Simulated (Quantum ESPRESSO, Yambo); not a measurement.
# Excitons of MgF2 (Sellaite) on ever denser meshes, part 2 of 4

Aim: the absorption spectrum of MgF2 (Sellaite) with electron-hole interaction, and what each part of the kernel does.

Quantum ESPRESSO 7.5 and Yambo 5.3.0; PBE and many-body steps on it, plane waves. Known limits of the many-body steps: not at the basis limit; coarse k mesh; bindings not settled in the k mesh.

So far. Step 4 (Screening and self-energy, 4×4×4 mesh, 120 bands …): The gap on the mesh goes from 7.15 eV to 11.12 eV, a correction of +3.96 eV. Step 5 (Excitons): The lowest state lies at 9.488 eV, 1.628 eV under the direct gap.

### Step 6. Triplet (no exchange term)

Level of this step: Bethe-Salpeter equation on PBE with a scissors shift, plane waves, norm-conserving pseudopotentials (Yambo).

Input file bse4.in:

```
optics
bss
bse
em1s
dipoles
rim_cut
RandQpts= 1000000
RandGvec= 1 RL
Chimod= "HARTREE"
BSKmod= "SEX"
BSEmod= "resonant"
BSSmod= "d"
BSENGexx= 1 RL
BSENGBlk= 6 Ry
% BSEQptR
 1 | 1 |
%
% BSEBands
 13 | 28 |
%
% BEnRange
 0 | 15 | eV
%
% BDmRange
 0.1 | 0.1 | eV
%
BEnSteps= 151
% BLongDir
 1 | 0 | 0 |
%
% BndsRnXs
 1 | 68 |
%
NGsBlkXs= 6 Ry
% LongDrXs
 1 | 1 | 1 |
%
% KfnQP_E
 3.964 | 1.0 | 1.0 |
%
WRbsWF
```

Started as:

```sh
> OMP_NUM_THREADS=1 mpirun -n 4 yambo -F bse4.in -J bse4,bse3_W -C bse4 > bse4.log
```

Output:

```text
 Yambo, version 5.3.0

 [02] CORE Variables Setup
 =========================

  [... cell, symmetries and grids as in the set-up ...]

  [02.05] Energies & Occupations
  ==============================

  [X] === General ===
  [X] Electronic Temperature                        :  0.000000  0.000000 [eV K]
  [X] Bosonic    Temperature                        :  0.000000  0.000000 [eV K]
  [X] Finite Temperature mode                       : no
  [X] El. density                                   :  0.73525E+24 [cm-3]
  [X] Fermi Level                                   :  2.412668 [eV]

  [X] === Gaps and Widths ===
  [X] Conduction Band Min                           :  7.151464 [eV]
  [X] Valence Band Max                              :  0.000000 [eV]
  [X] Filled Bands                                  :  24
  [X] Empty Bands                                   :   25  120
  [X] Direct Gap                                    :  7.151464 [eV]
  [X] Direct Gap localized at k                     :  1
  [X] Indirect Gap                                  :  7.151464 [eV]
  [X] Indirect Gap between kpts                     :  1  1
  [X] Last valence band width                       :  0.845481 [eV]
  [X] 1st conduction band width                     :  6.210616 [eV]

 [03] Transferred momenta grid and indexing
 ==========================================

 IBZ Q-points                                      :  21
 BZ  Q-points                                      :   64

 K/Q-points units:
 rlu = crystal or reduced units; cc = cartesian coordinates; iku = interal k-units

 Q [ 1]         [rlu]:  0.000000  0.000000  0.000000
 Q [ 2]         [rlu]:  0.000000  0.000000  0.250000
 Q [ 3]         [rlu]:  0.000000  0.000000 -0.500000
[...]
[K+QP] === Gaps and Widths ===
  [K+QP] Conduction Band Min                        :  11.11546 [eV]
  [K+QP] Valence Band Max                           :  0.000000 [eV]
  [K+QP] Filled Bands                               :  24
  [K+QP] Empty Bands                                :   25  120
  [K+QP] Direct Gap                                 :  11.11546 [eV]
  [K+QP] Direct Gap localized at k                  :  1
  [K+QP] Indirect Gap                               :  11.11546 [eV]
  [K+QP] Indirect Gap between kpts                  :  1  1
  [K+QP] Last valence band width                    :  0.845481 [eV]
  [K+QP] 1st conduction band width                  :  6.210616 [eV]

  [coarse-grid] Minimum Bare Gap        [ev]:  7.151464
  [coarse-grid] Minimum Gap Correction  [ev]:  3.964000

  Eqp @ K [ 1]
  -70.89477 -70.89383 -37.69037 -37.69036 -37.66130 -37.66130 -37.65808 -37.65499
  -20.66337 -19.83669 -19.83669 -19.77196  -4.05874  -2.47654  -2.08227  -2.08227
  -1.897937 -1.868752 -1.224833 -1.224832 -0.737482 -0.327528 -0.327528  0.000000
[...]
Eqp @ K [ 2]
[...]
Eqp @ K [ 3]
[...]
Eqp @ K [ 8]
[...]
Eqp @ K [ 9]
[...]
[... 54 further rows ...]
   20.83868  21.48369  22.36469  23.53650  24.44075  27.12913  27.98570  28.64963
   30.22485  30.69290  31.17106  31.31612  32.45591  34.12880  34.57340  35.51786

 [06] Dipoles
 ============

  [06.01] Setup: observables and procedures
  =========================================

  [WARNING] [r,Vnl^pseudo] included in position and velocity dipoles.

  [WARNING] In case H contains other non local terms, these are neglected

 [07] Static Dielectric Matrix
 =============================

    [08.01.05.02] Main kernel loop
    ==============================

    [08.01.05.03] Wave-Function Phases
    ==================================

    [BSE] WF phases found       :  69.94048 [o/o]

   [08.01.06] BSE solver(s) @q1
   ============================

   [08.01.07] Diago Solver @q1
   ===========================

 [11] Game Over & Game summary
```

The lowest triplet lies at 9.299 eV; without spin-orbit coupling triplets are dark, so no spectrum is read.

### Step 7. Field along z

Input file bse5.in:

```
optics
bss
bse
em1s
dipoles
rim_cut
RandQpts= 1000000
RandGvec= 1 RL
Chimod= "HARTREE"
BSKmod= "SEX"
BSEmod= "resonant"
BSSmod= "h"
BSENGexx= 30 Ry
BSENGBlk= 6 Ry
% BSEQptR
 1 | 1 |
%
% BSEBands
 13 | 28 |
%
% BEnRange
 0 | 16 | eV
%
% BDmRange
 0.1 | 0.1 | eV
%
BEnSteps= 161
% BLongDir
 0 | 0 | 1 |
%
% BndsRnXs
 1 | 68 |
%
NGsBlkXs= 6 Ry
% LongDrXs
 1 | 1 | 1 |
%
% KfnQP_E
 3.964 | 1.0 | 1.0 |
%
BSHayTrs= -0.02
```

Started as:

```sh
> OMP_NUM_THREADS=1 mpirun -n 4 yambo -F bse5.in -J bse5,bse3_W -C bse5 > bse5.log
```

Output:

```text
 Yambo, version 5.3.0

 [02] CORE Variables Setup
 =========================

  [... cell, symmetries and grids as in the set-up ...]

  [02.05] Energies & Occupations
  ==============================

  [X] === General ===
  [X] Electronic Temperature                        :  0.000000  0.000000 [eV K]
  [X] Bosonic    Temperature                        :  0.000000  0.000000 [eV K]
  [X] Finite Temperature mode                       : no
  [X] El. density                                   :  0.73525E+24 [cm-3]
  [X] Fermi Level                                   :  2.412668 [eV]

  [X] === Gaps and Widths ===
  [X] Conduction Band Min                           :  7.151464 [eV]
  [X] Valence Band Max                              :  0.000000 [eV]
  [X] Filled Bands                                  :  24
  [X] Empty Bands                                   :   25  120
  [X] Direct Gap                                    :  7.151464 [eV]
  [X] Direct Gap localized at k                     :  1
  [X] Indirect Gap                                  :  7.151464 [eV]
  [X] Indirect Gap between kpts                     :  1  1
  [X] Last valence band width                       :  0.845481 [eV]
  [X] 1st conduction band width                     :  6.210616 [eV]

 [03] Transferred momenta grid and indexing
 ==========================================

 IBZ Q-points                                      :  21
 BZ  Q-points                                      :   64

 K/Q-points units:
 rlu = crystal or reduced units; cc = cartesian coordinates; iku = interal k-units

 Q [ 1]         [rlu]:  0.000000  0.000000  0.000000
 Q [ 2]         [rlu]:  0.000000  0.000000  0.250000
 Q [ 3]         [rlu]:  0.000000  0.000000 -0.500000
[...]
[K+QP] Last valence band width                    :  0.845481 [eV]
  [K+QP] 1st conduction band width                  :  6.210616 [eV]

  [coarse-grid] Minimum Bare Gap        [ev]:  7.151464
  [coarse-grid] Minimum Gap Correction  [ev]:  3.964000

  Eqp @ K [ 1]
  -70.89477 -70.89383 -37.69037 -37.69036 -37.66130 -37.66130 -37.65808 -37.65499
  -20.66337 -19.83669 -19.83669 -19.77196  -4.05874  -2.47654  -2.08227  -2.08227
  -1.897937 -1.868752 -1.224833 -1.224832 -0.737482 -0.327528 -0.327528  0.000000
[...]
Eqp @ K [ 2]
[...]
Eqp @ K [ 3]
[...]
Eqp @ K [ 8]
[...]
Eqp @ K [ 9]
[...]
[... 54 further rows ...]
   20.83868  21.48369  22.36469  23.53650  24.44075  27.12913  27.98570  28.64963
   30.22485  30.69290  31.17106  31.31612  32.45591  34.12880  34.57340  35.51786

 [06] Dipoles
 ============

  [06.01] Setup: observables and procedures
  =========================================

  [WARNING] [r,Vnl^pseudo] included in position and velocity dipoles.

  [WARNING] In case H contains other non local terms, these are neglected

 [07] Static Dielectric Matrix
 =============================

    [08.01.05.02] Main kernel loop
    ==============================

    [08.01.05.03] Wave-Function Phases
    ==================================

    [BSE] WF phases found       :  69.94048 [o/o]

   [08.01.06] BSE solver(s) @q1
   ============================

   [08.01.07] Haydock Solver in the optics basis @q1 using the hermitian scheme
   ============================================================================

   Accuracy (requested)      : -0.020000 [o/o]

   [WARNING] [EPS_extend] Possible inaccuracy in the EPS prolungation

   [WARNING] [EPS_extend] Possible inaccuracy in the EPS prolungation

   [WARNING] [EPS_extend] Possible inaccuracy in the EPS prolungation

[...]
[WARNING] [EPS_extend] Possible inaccuracy in the EPS prolungation

   [WARNING] [EPS_extend] Possible inaccuracy in the EPS prolungation
   Iterations                :   80

 [11] Game Over & Game summary
```

This step gave:

| Item | Value |
| --- | --- |
| transitions in the window | 3072 |
| direct gap of the transition levels | 11.12 eV |

### Step 8. Beyond Tamm-Dancoff

Input file bse6.in:

```
optics
bss
bse
em1s
dipoles
rim_cut
RandQpts= 1000000
RandGvec= 1 RL
Chimod= "HARTREE"
BSKmod= "SEX"
BSEmod= "coupling"
BSSmod= "d"
BSENGexx= 30 Ry
BSENGBlk= 6 Ry
% BSEQptR
 1 | 1 |
%
% BSEBands
 13 | 27 |
%
% BEnRange
 0 | 15 | eV
%
% BDmRange
 0.1 | 0.1 | eV
%
BEnSteps= 151
% BLongDir
 1 | 0 | 0 |
%
% BndsRnXs
 1 | 68 |
%
NGsBlkXs= 6 Ry
% LongDrXs
 1 | 1 | 1 |
%
% KfnQP_E
 3.964 | 1.0 | 1.0 |
%
WRbsWF
```

Started as:

```sh
> OMP_NUM_THREADS=1 mpirun -n 4 yambo -F bse6.in -J bse6,bse3_W -C bse6 > bse6.log
```

Output:

```text
 Yambo, version 5.3.0

 [02] CORE Variables Setup
 =========================

  [... cell, symmetries and grids as in the set-up ...]

  [02.05] Energies & Occupations
  ==============================

  [X] === General ===
  [X] Electronic Temperature                        :  0.000000  0.000000 [eV K]
  [X] Bosonic    Temperature                        :  0.000000  0.000000 [eV K]
  [X] Finite Temperature mode                       : no
  [X] El. density                                   :  0.73525E+24 [cm-3]
[...]
=========================================

  [WARNING] [r,Vnl^pseudo] included in position and velocity dipoles.

  [WARNING] In case H contains other non local terms, these are neglected

 [07] Static Dielectric Matrix
 =============================

    [08.01.05.02] Main kernel loop
    ==============================

    [08.01.05.03] Wave-Function Phases
    ==================================

    [BSE] WF phases found       :  70.00000 [o/o]

   [08.01.06] BSE solver(s) @q1
   ============================

   [08.01.07] Diago Solver @q1
   ===========================

   [WARNING] Parallel non-herm diag not yet implemented. Switching to LK

 [11] Game Over & Game summary
```

Numbers from this step:

```yaml
transitions_in_the_window: 2304
direct_gap_of_the_transition_levels: 11.12 eV
lowest_state: 9.501 eV
first_strong_exciton_over_a_fiftieth_of_the_strongest_listed: 9.865 eV
binding_of_the_lowest_state_below_the_direct_gap: 1.614 eV
coulomb_term_of_one_mesh_cell: 1.324 eV
```

The binding is 1.2 times the screened Coulomb term of one mesh cell (1.32 eV), so it is not shown settled.

The lowest state lies at 9.501 eV, 1.614 eV under the direct gap.

The ε₂ has structure finer than the step of the table below, so its rows give means over 0.5 eV, whole bins alone (the curve runs from 0 to 15 eV). Peaks (eV: height): BSE 9.90: 5.33, 10.80: 2.25, 11.80: 1.59; no electron-hole interaction 11.40: 0.348, 12.20: 0.769, 13.00: 0.674, 13.90: 1.84, 14.40: 1.46.

Field along x; broadening 0.1 eV; transition window only. Limits: finite bands, cutoff and mesh; coarse k mesh; exciton not shown settled in the k mesh. Table of ε₂ by photon energy; means over each step:

```tsv
photon energy (eV)	BSE	no electron-hole interaction
0.5	2.6e-4	1.1e-4
1.0	5.2e-4	2.3e-4
1.5	7.9e-4	3.5e-4
2.0	0.00109	4.7e-4
2.5	0.00142	6.0e-4
3.0	0.00179	7.4e-4
3.5	0.00222	8.9e-4
4.0	0.00273	0.00106
4.5	0.00335	0.00124
5.0	0.00412	0.00145
5.5	0.00513	0.00169
6.0	0.00648	0.00197
6.5	0.00838	0.00230
7.0	0.0112	0.00270
7.5	0.0158	0.00320
8.0	0.0240	0.00383
8.5	0.0420	0.00465
9.0	0.0997	0.00579
9.5	0.772	0.00746
10.0	2.49	0.0102
10.5	0.601	0.0160
11.0	1.10	0.0457
11.5	0.858	0.209
12.0	0.731	0.289
12.5	0.661	0.399
13.0	0.404	0.533
13.5	0.372	0.587
14.0	0.529	1.10
14.5	0.532	0.975
```

The program warns that the window of bands cuts a degenerate level, which breaks the symmetry of states and spectrum.

### Step 9. Finite momentum (q 2)

Input file bse7.in:

```
optics
bss
bse
em1s
dipoles
rim_cut
RandQpts= 1000000
RandGvec= 1 RL
Chimod= "HARTREE"
BSKmod= "SEX"
BSEmod= "resonant"
BSSmod= "d"
BSENGexx= 30 Ry
BSENGBlk= 6 Ry
% BSEQptR
 2 | 2 |
%
% BSEBands
 15 | 28 |
%
% BEnRange
 0 | 14 | eV
%
% BDmRange
 0.1 | 0.1 | eV
%
BEnSteps= 141
% BLongDir
 1 | 0 | 0 |
%
% BndsRnXs
 1 | 68 |
%
NGsBlkXs= 6 Ry
% LongDrXs
 1 | 1 | 1 |
%
% KfnQP_E
 3.964 | 1.0 | 1.0 |
%
WRbsWF
```

Started as:

```sh
> OMP_NUM_THREADS=1 mpirun -n 4 yambo -F bse7.in -J bse7,bse3_W -C bse7 > bse7.log
```

Output:

```text
 Yambo, version 5.3.0

 [02] CORE Variables Setup
 =========================

  [... cell, symmetries and grids as in the set-up ...]

  [02.05] Energies & Occupations
  ==============================

  [X] === General ===
  [X] Electronic Temperature                        :  0.000000  0.000000 [eV K]
  [X] Bosonic    Temperature                        :  0.000000  0.000000 [eV K]
  [X] Finite Temperature mode                       : no
  [X] El. density                                   :  0.73525E+24 [cm-3]
[...]
[06] Dipoles
 ============

  [06.01] Setup: observables and procedures
  =========================================

  [WARNING] [r,Vnl^pseudo] included in position and velocity dipoles.

  [WARNING] In case H contains other non local terms, these are neglected

 [07] Static Dielectric Matrix
 =============================

    [08.01.05.02] Main kernel loop
    ==============================

    [08.01.05.03] Wave-Function Phases
    ==================================

    [BSE] WF phases found       :  69.72789 [o/o]

   [08.01.06] BSE solver(s) @q2
   ============================

   [08.01.07] Diago Solver @q2
   ===========================

 [11] Game Over & Game summary
```

This step gave:

- transitions in the window: 2560
- lowest state: 9.708 eV
- first strong exciton (over a fiftieth of the strongest listed): 10.77 eV

The lowest state lies at 9.708 eV.

### Step 10. Finite momentum (q 3)

bse8.in, as its differences from bse7.in of step 9:

```diff
@@ -15,3 +15,3 @@
 % BSEQptR
- 2 | 2 |
+ 3 | 3 |
 %
```

Started as:

```sh
> OMP_NUM_THREADS=1 mpirun -n 4 yambo -F bse8.in -J bse8,bse3_W -C bse8 > bse8.log
```

Output:

```text
 Yambo, version 5.3.0

 [02] CORE Variables Setup
 =========================

  [... cell, symmetries and grids as in the set-up ...]

  [02.05] Energies & Occupations
  ==============================

  [X] === General ===
  [X] Electronic Temperature                        :  0.000000  0.000000 [eV K]
  [X] Bosonic    Temperature                        :  0.000000  0.000000 [eV K]
  [X] Finite Temperature mode                       : no
  [X] El. density                                   :  0.73525E+24 [cm-3]
[...]
[06] Dipoles
 ============

  [06.01] Setup: observables and procedures
  =========================================

  [WARNING] [r,Vnl^pseudo] included in position and velocity dipoles.

  [WARNING] In case H contains other non local terms, these are neglected

 [07] Static Dielectric Matrix
 =============================

    [08.01.05.02] Main kernel loop
    ==============================

    [08.01.05.03] Wave-Function Phases
    ==================================

    [BSE] WF phases found       :  69.72789 [o/o]

   [08.01.06] BSE solver(s) @q3
   ============================

   [08.01.07] Diago Solver @q3
   ===========================

 [11] Game Over & Game summary
```

Numbers from this step:

| Item | Value |
| --- | --- |
| transitions in the window | 2560 |
| lowest state | 10.17 eV |
| first strong exciton (over a fiftieth of the strongest listed) | 11.24 eV |

The lowest state lies at 10.168 eV.

The ε₂ has structure finer than the step of the table below, so its rows give means over 0.5 eV, whole bins alone (the curve runs from 0 to 14 eV). Peaks (eV: height): BSE 11.20: 2.11, 12.00: 1.07, 12.30: 1.31, 12.90: 0.936; no electron-hole interaction 12.60: 0.124, 13.20: 0.213, 13.60: 0.233, 13.90: 0.243.

Longitudinal response along q; broadening 0.1 eV; transition window only; momentum transfer q number 3. Limits: finite bands, cutoff and mesh; coarse k mesh; exciton not shown settled in the k mesh. The ε₂ by photon energy; means over each step:

```tsv
photon energy (eV)	BSE	no electron-hole interaction
0.5	9.6e-4	6.2e-4
1.0	0.00104	6.6e-4
1.5	0.00113	7.1e-4
2.0	0.00123	7.6e-4
2.5	0.00134	8.1e-4
3.0	0.00148	8.7e-4
3.5	0.00164	9.4e-4
4.0	0.00182	0.00101
4.5	0.00204	0.00110
5.0	0.00230	0.00119
5.5	0.00263	0.00130
6.0	0.00303	0.00143
6.5	0.00354	0.00158
7.0	0.00420	0.00175
7.5	0.00509	0.00195
8.0	0.00633	0.00220
8.5	0.00817	0.00250
9.0	0.0111	0.00287
9.5	0.0164	0.00334
10.0	0.0280	0.00395
10.5	0.0682	0.00480
11.0	0.724	0.00605
11.5	0.904	0.00817
12.0	0.828	0.0135
12.5	0.790	0.0642
13.0	0.663	0.100
13.5	0.392	0.164
```

### Step 11. RPA with local fields (no direct term)

Input file bse9.in:

```
optics
bss
bse
em1s
dipoles
rim_cut
RandQpts= 1000000
RandGvec= 1 RL
Chimod= "HARTREE"
BSKmod= "HARTREE"
BSEmod= "resonant"
BSSmod= "h"
BSENGexx= 30 Ry
BSENGBlk= 6 Ry
% BSEQptR
 1 | 1 |
%
% BSEBands
 13 | 28 |
%
% BEnRange
 0 | 16 | eV
%
% BDmRange
 0.1 | 0.1 | eV
%
BEnSteps= 161
% BLongDir
 1 | 0 | 0 |
%
% BndsRnXs
 1 | 68 |
%
NGsBlkXs= 6 Ry
% LongDrXs
 1 | 1 | 1 |
%
% KfnQP_E
 3.964 | 1.0 | 1.0 |
%
BSHayTrs= -0.02
```

Started as:

```sh
> OMP_NUM_THREADS=1 mpirun -n 4 yambo -F bse9.in -J bse9,bse3_W -C bse9 > bse9.log
```

Output:

```text
 Yambo, version 5.3.0

 [02] CORE Variables Setup
 =========================

  [... cell, symmetries and grids as in the set-up ...]

  [02.05] Energies & Occupations
  ==============================

  [X] === General ===
  [X] Electronic Temperature                        :  0.000000  0.000000 [eV K]
  [X] Bosonic    Temperature                        :  0.000000  0.000000 [eV K]
  [X] Finite Temperature mode                       : no
  [X] El. density                                   :  0.73525E+24 [cm-3]
[...]
=========================

  [08.03] Haydock Solver in the optics basis @q1 using the hermitian scheme
  =========================================================================

  Accuracy (requested)      : -0.020000 [o/o]

  [WARNING] [EPS_extend] Possible inaccuracy in the EPS prolungation

  [WARNING] [EPS_extend] Possible inaccuracy in the EPS prolungation

  [WARNING] [EPS_extend] Possible inaccuracy in the EPS prolungation

  [WARNING] [EPS_extend] Possible inaccuracy in the EPS prolungation

  [WARNING] [EPS_extend] Possible inaccuracy in the EPS prolungation

  [WARNING] [EPS_extend] Possible inaccuracy in the EPS prolungation
  Iterations                :   66

 [11] Game Over & Game summary
```

This step gave:

```
transitions in the window           : 3072
direct gap of the transition levels : 11.12 eV
```

(Part 2 of 4 ends here.)

[Paths, hosts, dates, memory and timing lines, banners, echoed tables and standing remarks are left out of the program output.]

[Logs are printed without paths, hosts, clocks, repeated set-up lines and the standing remarks that a program may print on its own settings, such as how far it seeks lower states.]

[Runs of the session that timed out or met a known fault of the program may be left out.]

[Hosts, paths, dates, database ids (printed as entryN), source tags and the programs' standing remarks are cut or masked in the printed files.]
